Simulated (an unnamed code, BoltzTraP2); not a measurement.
# Band extrema and thermoelectric coefficients of CsLuS2, part 3 of 3

Aim: where do the bands of CsLuS2 have their extrema, how heavy are electrons and holes, and what Seebeck coefficient follows?

unnamed code; DFT PBEsol, scalar-relativistic, plane waves, PAW.

So far, gap on the ground-state mesh (eV): step 2 (a first look on a coarse mesh) 1.91; step 3 (relaxing the structure) 1.89; step 4 (tight relaxation) 1.89.

## Step 8: The same bands in BoltzTraP2

A public code on the same bands checks the own sums.

This step: DFT PBEsol, scalar-relativistic, plane waves, PAW; rigid bands, constant relaxation time (BoltzTraP2 26.3.1).

Run with:

```console
btp2 -vv -n 2 interpolate -m 5 -e -0.1 -E 0.1 boltztrap.boltztrap
btp2 -vv -n 2 integrate interpolation.bt2 300:1000:300
```

Numbers of over 12 decimals in the logs are rounded to 6 here.

What it wrote:

```text
[... loader messages cut ...]
INFO    │ successfully loaded a VASP calculation
INFO    │ Fermi energy: 0.324389
INFO    │ Number of independent second-order linear response tensors: 2
INFO    │ Nvalence (before BANDANA) = 46.0
INFO    │ BANDANA output
INFO    │ 18 0.195058 0.225964 True
INFO    │ 19 0.207172 0.235658 True
INFO    │ 20 0.226934 0.286603 True
INFO    │ 21 0.237202 0.290470 True
INFO    │ 22 0.244602 0.290470 True
INFO    │ 23 0.358308 0.427048 True
INFO    │ 24 0.401542 0.462427 True
INFO    │ 25 0.424049 0.483702 True
INFO    │ 26 0.424049 0.498293 True
INFO    │ Nvalence (after BANDANA chops off low and high lying bands) = 10.0
INFO    │ there are 580 irreducible k points in the input
INFO    │ 2900 irreducible k points have been requested
INFO    │ 12 unique rotations
INFO    │ 34800 total k points in the sphere
INFO    │ 3046 irreducible k points have been generated
INFO    │ the interpolation took 0.751 s
INFO    │ about to save the results to <dir>
INFO    │ saving the results took 0.121 s
INFO    │ successfully loaded a BT2 calculation
INFO    │ Fermi energy: 0.324389
INFO    │ sucessfully loaded interpolation.bt2
INFO    │ rebuilding the bands took 1.23 s
INFO    │ computing the DOS took 0.92 s
INFO    │ smoothing the DOS took 0.000528 s
INFO    │ Temperatures: [300. 600. 900.]
INFO    │ Fermi level from DFT: 0.324389
INFO    │ Refined Fermi level: 0.324268
INFO    │ Intrinsic chemical potential for each T: [0.32426785 0.32426785 0.32426785]
INFO    │ Chemical potentials: [0.22143103 0.22190603 0.22238103 0.22285602 0.22333102 0.22380602
INFO    │  ...
INFO    │ computing the FD moments took 0.107 s
INFO    │ trace output file: interpolation.trace
INFO    │ conductivity/seebeck output file: interpolation.condtens
INFO    │ Hall coefficient output file: interpolation.halltens
INFO    │ JSON output file: interpolation.btj
```

Wall time 5.6 s (2 threads of Intel Xeon 6975P-C (Granite Rapids), shared host); peak memory 1.1 GiB.

Resolved: 1.6 or more steps of the interpolation mesh to the thermal or Fermi wavevector, and some 400 points in the thermal shell; interpolated between the rows of .condtens and .halltens to the stated doping; y agrees with x. Transport, by row:

```csv
T (K),"doping (cm^-3, + holes)",mu - E_VBM (eV),S x (uV/K),S z (uV/K),sigma/tau x (1/(Ω m s)),sigma/tau z (1/(Ω m s)),kappa_e/tau x (W/(m K s)),kappa_e/tau z (W/(m K s)),"R_H xyz, B along z (cm³/C)",resolved by the mesh
300,-1.00e21,2.159,-32.6,-32.3,6.39e19,4.59e19,4.58e14,3.24e14,-0.0046,yes
300,-3.00e20,1.988,-72.5,-70.6,2.01e19,1.50e19,1.38e14,1.01e14,-0.0154,yes
300,-1.00e20,1.908,-132.6,-130.5,6.96e18,5.26e18,4.22e13,3.17e13,-0.0454,yes
300,-3.00e19,1.857,-221.9,-220.5,2.07e18,1.58e18,1.20e13,8.96e12,-0.154,yes
300,-1.00e19,1.822,-310.7,-310.4,6.87e17,5.22e17,3.96e12,2.93e12,-0.465,yes
300,-1.00e18,1.759,-505.9,-506.2,6.85e16,5.20e16,3.94e11,2.91e11,-4.66,yes
300,1.00e18,0.1023,556.8,546.7,4.76e16,7.16e15,2.69e11,4.96e10,8.03,yes
300,1.00e19,0.0413,360.2,351.5,4.74e17,7.04e16,2.71e12,5.01e11,0.797,yes
300,3.00e19,0.0099,269.5,263.4,1.40e18,2.04e17,8.16e12,1.52e12,0.262,yes
300,1.00e20,-0.0309,179.3,182.3,4.45e18,6.20e17,2.70e13,5.22e12,0.0755,yes
300,3.00e20,-0.081,114.7,145,1.19e19,1.64e18,7.61e13,1.56e13,0.0244,yes
300,1.00e21,-0.1663,63.2,116,3.24e19,6.94e18,2.20e14,5.33e13,0.00793,yes
600,-1.00e21,2.152,-67.5,-63.6,6.33e19,4.50e19,8.59e14,5.98e14,-0.00459,yes
600,-3.00e20,1.973,-130.2,-127.1,1.99e19,1.47e19,2.48e14,1.79e14,-0.0153,yes
600,-1.00e20,1.877,-208.6,-205.7,6.77e18,5.05e18,7.85e13,5.72e13,-0.0458,yes
600,-3.00e19,1.8,-306.2,-303.4,2.04e18,1.53e18,2.29e13,1.67e13,-0.153,yes
600,-1.00e19,1.739,-399,-396.3,6.81e17,5.11e17,7.57e12,5.53e12,-0.459,yes
600,-1.00e18,1.618,-596.5,-594,6.81e16,5.11e16,7.53e11,5.50e11,-4.6,yes
600,1.00e18,0.2706,667.3,721.8,3.79e16,6.78e15,4.16e11,1.16e11,8,yes
600,1.00e19,0.1509,469.6,524.7,3.78e17,6.78e16,4.17e12,1.16e12,0.8,yes
600,3.00e19,0.0925,376.4,432.6,1.12e18,2.03e17,1.25e13,3.45e12,0.266,yes
600,1.00e20,0.0252,277.5,337.1,3.66e18,6.77e17,4.10e13,1.12e13,0.0794,yes
600,3.00e20,-0.0449,194.6,259.4,1.03e19,2.07e18,1.19e14,3.16e13,0.0265,yes
600,1.00e21,-0.1453,118.9,177.1,2.97e19,7.97e18,3.61e14,9.63e13,0.00823,yes
900,-1.00e21,2.139,-97.4,-90.3,6.24e19,4.38e19,1.21e15,7.89e14,-0.00459,yes
900,-3.00e20,1.946,-173.6,-168.5,1.96e19,1.42e19,3.48e14,2.40e14,-0.0153,yes
900,-1.00e20,1.829,-258.5,-253.8,6.62e18,4.87e18,1.13e14,7.85e13,-0.0459,yes
900,-3.00e19,1.724,-358.6,-354.1,2.00e18,1.47e18,3.34e13,2.33e13,-0.153,yes
900,-1.00e19,1.635,-452.3,-447.8,6.66e17,4.92e17,1.11e13,7.75e12,-0.459,yes
900,-1.00e18,1.455,-650.1,-645.7,6.67e16,4.93e16,1.10e12,7.73e11,-4.59,yes
900,1.00e18,0.467,732.6,790.6,3.17e16,7.50e15,5.02e11,1.29e11,8.39,yes
900,1.00e19,0.288,534.6,592.5,3.16e17,7.51e16,5.03e12,1.29e12,0.838,yes
900,3.00e19,0.2018,440.6,498.4,9.44e17,2.26e17,1.51e13,3.86e12,0.279,yes
900,1.00e20,0.105,339.2,396.4,3.10e18,7.57e17,4.98e13,1.27e13,0.0838,yes
900,3.00e20,0.0106,250.6,305.4,8.97e18,2.32e18,1.46e14,3.67e13,0.028,yes
900,1.00e21,-0.1116,163.6,206.3,2.69e19,8.22e18,4.59e14,1.15e14,0.00855,yes
```

Where its mesh resolves the carriers it lies within 2 µV/K of the own sums, in the mean over directions.

## Step 9: Outcome

```json
{
  "gap": "1.846 eV, indirect",
  "valence-band maximum": "Γ",
  "conduction-band minimum": "F",
  "electron masses (mₑ)": "0.259, 0.408, 1.31",
  "electron valleys": "3",
  "hole masses along [100], from the top branch down (mₑ)": "0.791, 0.216, 1.99",
  "hole masses along [001], from the top branch down (mₑ)": "2.58, 2.58, 0.301",
  "Seebeck coefficient at 300 K, n-type 1e19 cm⁻³ (x, y, z)": "-310, -310, -308 µV/K",
  "Seebeck coefficient at 300 K, p-type 1e19 cm⁻³ (x, y, z)": "362, 362, 352 µV/K"
}
```

What this shows: CsLuS2 has an indirect gap of 1.85 eV at this level, from Γ to F, with conductivity masses of 0.42 mₑ (from the curvature) for electrons and 0.83 mₑ (thermal average) for holes. The conduction valley is strongly anisotropic: its heaviest mass is 5.1 times its lightest. The valence top is 2-fold degenerate, so holes have several branches whose masses depend on direction. At 1e20 cm⁻³ and 300 K the power factor over τ is about equal for electrons and holes. BoltzTraP2 and the finer own interpolation differ by 0 µV/K in the median over 36 shared points, 2 at most. Between 1e17 and 1e18 cm⁻³ the Seebeck coefficient of holes falls by 198 µV/K, the (k/e) ln 10 = 198 µV/K a decade of a non-degenerate gas. Semilocal functionals usually give gaps that are too small, and light masses that are too light along with them. Spin–orbit coupling is left out, which can shift and split bands of the heavier elements.

[Launcher and loader lines and one remark on files are left out of these logs.]

[Logs are printed without paths, hosts, clocks, repeated set-up lines and the standing remarks that a program may print on its own settings, such as how far it seeks lower states.]

[Hosts, paths, dates, database ids (printed as entryN), source tags and the programs' standing remarks are cut or masked in the printed files.]
